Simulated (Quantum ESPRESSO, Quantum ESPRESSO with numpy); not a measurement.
# BP: Seebeck coefficient, 900 K against p-type doping, fitted and tested on a withheld row

System: BP, 1 B and 1 P in the cell, space group F-43m. Cell as run: a = 3.209, b = 3.209, c = 3.209 Å, angles 60.0, 60.0, 60.0°, 2 atoms. From the study “Band extrema and thermoelectric coefficients of BP”.

Method: DFT LDA, scalar-relativistic, plane waves, GBRV ultrasoft pseudopotentials (Quantum ESPRESSO 7.5). Settings shared by all rows: cutoff 40 Ry. Semilocal functionals usually give gaps that are too small, and light masses that are too light along with them. Without spin–orbit coupling the valence top is threefold; the coupling would split off one band and change the heavy-hole masses.

Mean of the diagonal.

Computed values, one withheld:

```tsv
p-type doping (cm⁻³)	Seebeck coefficient, 900 K (μV/K)
1.000e17	353.5
1.000e18	651.1
3.000e18	571.7
1.000e19	?
3.000e19	376.1
1.000e20	274.5
3.000e20	185.8
1.000e21	103.7
```

**Question.** What Seebeck coefficient, 900 K should the row at p-type doping = 1.000e19 cm⁻³ hold? Fit a suitable law to the other rows.

**Law.** For a non-degenerate semiconductor the Seebeck coefficient moves by (k/e) ln 10 = 198 μV/K for each decade of carriers, a straight line in log10 n. Only rows with |S| over 200 μV/K (a picked bound, near the onset of degeneracy) and past any maximum of |S| are used. In symbols, S = c0 + c1 log10 n, with Seebeck coefficient, 900 K in μV/K.

**Fit.** Least squares on 3 rows: the means are 19.318 for log10 n and 407.433 for the value; the sums about the means are Sxx = 1.19769 and Sxy = -233.791. So c1 = Sxy/Sxx = -195.202 and c0 = 407.433 − c1 × 19.318 = 4178.35.

```tsv
p-type doping (cm⁻³)	log10 n	computed	fit	computed − fit
3.000e18	18.477	571.7	571.60	0.10
3.000e19	19.477	376.1	376.40	-0.30
1.000e20	20	274.5	274.31	0.19
```

The slope is -195 μV/K a decade, 98 % of the non-degenerate 198.

**Prediction.** At p-type doping = 1.000e19 cm⁻³, log10 n = 19, so the law predicts 469.51 μV/K. The computed value is 469.9 μV/K, 0.39 above the prediction (0.1 % of it). The row lies between fitted rows, so this is an interpolation.

Wall times in the study that this comes from, which may hold more runs than are used here (Quantum ESPRESSO's pw.x, LDA, BP, 2 atoms, cutoff 40 Ry), all on 4 MPI ranks of Arm Neoverse V2, shared host:

| run | k-mesh | dense mesh | runs | wall time |
| --- | --- | --- | --- | --- |
| SCF | 6×6×6 | – | 1 | 1.2 s |
| SCF | 10×10×10 | – | 1 | 2.3 s |
| states at fixed density | 22×22×22 | 22×22×22 | 1 | 17 s |
| bands at fixed density | – | – | 4 | 1.8 to 5.9 s each |

Each time is that of one step. Some steps read the files of earlier runs, which need not all be listed here.

[Launcher and loader lines and one remark on files are left out of these logs.]

[Logs are printed without paths, hosts, clocks, repeated set-up lines and the standing remarks that a program may print on its own settings, such as how far it seeks lower states.]

[Hosts, paths, dates, database ids (printed as entryN), source tags and the programs' standing remarks are cut or masked in the printed files.]
